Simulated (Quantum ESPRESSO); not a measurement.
Entries from a set of simulations; values are calculated unless marked as measured.

### Cl K ELNES/XANES of TiCl3 (P-31m) from DFT

It takes space group P-31m (No. 162, trigonal). Conventional cell: a = 6.138 Å, b = 6.138 Å, c = 6.350 Å, α = 90.00°, β = 90.00°, γ = 120.00°. Ti has 6 Cl at 2.43 Å nearest. Cl has 2 Ti at 2.43 Å nearest. Farther neighbours and most contacts between anions are not listed.

```xyz
8
Lattice="6.1385 0.0000 0.0000 -3.0692 5.3161 0.0000 0.0000 0.0000 6.3500" Properties=species:S:1:pos:R:3 pbc="T T T"
Ti    0.0000    3.5441    0.0000
Ti    3.0692    1.7720    0.0000
Cl   -1.9736    3.4185    1.4093
Cl    3.9473    0.0000    1.4093
Cl    2.1912    0.0000    4.9408
Cl   -1.0956    1.8976    4.9408
Cl    1.0956    1.8976    1.4093
Cl    1.9736    3.4185    4.9408
```

```yaml
method: X-ray absorption near-edge structure, plane-wave PAW PBEsol, one-electron final states by a Lanczos continued fraction (and 2 further levels or steps)
program: Quantum ESPRESSO 7.5
settings_of_one_run: absorber element Cl, edge K, core hole XCH, operator dipole, 6×6×5 k-mesh, broadening Lorentzian half width 0.4 eV, core width tabulated 0.64 eV, cutoff 52 Ry, hole distance 6.138 Å
notes: 2 further runs of this session are left out of this account as redundant. The unit cell’s mesh shows no gap over 0.35 eV. That is right for a metallic compound; for a small-gap or correlated insulator it would be the fault of the functional or of the assumed magnetic order, and the hole would be screened too well. The holes are only 6.1 Å apart, so the shape is probably not converged with cell size; no larger cell was run here. The structure is a computed Materials Project entry and may be a hypothetical form.
absorber_and_edge: Cl K, atom 3 of the ground-state input (counted from 1)
surroundings: 2 Ti at 2.43 Å (bent, 94°, site symmetry m)
highest_intensity_below_16_ev: 7.1 eV above the zero, height 1.84
photon_energy_of_the_zero_with_the_added_terms: 2813.5 eV (raw 2831.4 eV; PBEsol puts this hole about 5 eV below PBE, itself good to a few eV)
```

The Cl K edge of atom 3, with 2 Ti at 2.43 Å (bent, 94°, site symmetry m), has its highest intensity of the first 16 eV at 7.1 eV above the zero, near 2821 eV in photon energy (PBEsol puts this hole about 5 eV below PBE, itself good to a few eV), 1.8 times the mean level of the first 20 eV (Lorentzian half width 0.4 eV). With each curve scaled to its own mean, the area from −2 to 6 eV with the hole is 4.3 against 4.4, and the centre of weight from −1 to 20 eV moves by +0.3 eV (first and strongest maxima below 20 eV: 0.4 eV (1.00), 1.9 eV (1.86), 9.4 eV (2.14) and 19.0 eV (1.26) without the hole, 1.6 eV (1.32), 7.1 eV (1.84) and 17.6 eV (1.29) with it); the shape changes all the same, by 34 % r.m.s.

Measured cost of this study's runs, whether or not they are used above (PBEsol, TiCl3, 8 atoms), on shared hosts:

| program | run | k-mesh | cutoff | core hole | hardware | runs | wall time |
| --- | --- | --- | --- | --- | --- | --- | --- |
| Quantum ESPRESSO's pw.x | SCF | 5×5×4 | 52 Ry | – | 4 MPI ranks of Arm Neoverse V1 | 2 | 60 to 93 s each |
| Quantum ESPRESSO's xspectra.x | absorption spectrum | 6×6×5 | 52 Ry | – | 4 MPI ranks of Arm Neoverse V1 | 1 | 9.9 min |
| Quantum ESPRESSO's xspectra.x | a stored spectrum broadened anew | 6×6×5 | 52 Ry | – | 1 thread of Arm Neoverse V1 | 1 | 9 s |
| Quantum ESPRESSO's ld1.x | pseudopotential | – | – | XCH | 1 thread of Arm Neoverse V1 | 1 | 0.7 s |
| Quantum ESPRESSO's pw.x | SCF | 5×5×4 | 52 Ry | XCH | 4 MPI ranks of Arm Neoverse V1 | 2 | 87 to 88 s each |
| Quantum ESPRESSO's xspectra.x | absorption spectrum | 6×6×5 | 52 Ry | XCH | 4 MPI ranks of Arm Neoverse V1 | 2 | 9 to 9.4 min each |
| Quantum ESPRESSO's xspectra.x | a stored spectrum broadened anew | 6×6×5 | 52 Ry | XCH | 1 thread of Arm Neoverse V1 | 2 | 8.6 s each |
| Quantum ESPRESSO's pw.x | SCF | 5×5×4 | 75 Ry | – | 4 MPI ranks of Arm Neoverse V1 | 1 | 78 s |
| Quantum ESPRESSO's pw.x | SCF | 5×5×4 | 75 Ry | XCH | 4 MPI ranks of Arm Neoverse V1 | 1 | 2.1 min |

Each time is that of one step. Some steps read the files of earlier runs, which need not all be listed here.

[Logs are printed without paths, hosts, clocks, repeated set-up lines and the standing remarks that a program may print on its own settings, such as how far it seeks lower states.]

[Hosts, paths, dates, database ids (printed as entryN), source tags and the programs' standing remarks are cut or masked in the printed files.]

[Lists of maxima count a maximum above −3 eV only where it reaches 4 % of the highest in the window and stands out from its surroundings by 2 % of it (1.5 % where it reaches 55 %); shoulders and weaker maxima are passed over, and of the rest the first, up to two pre-edge ones and the few strongest are named.]
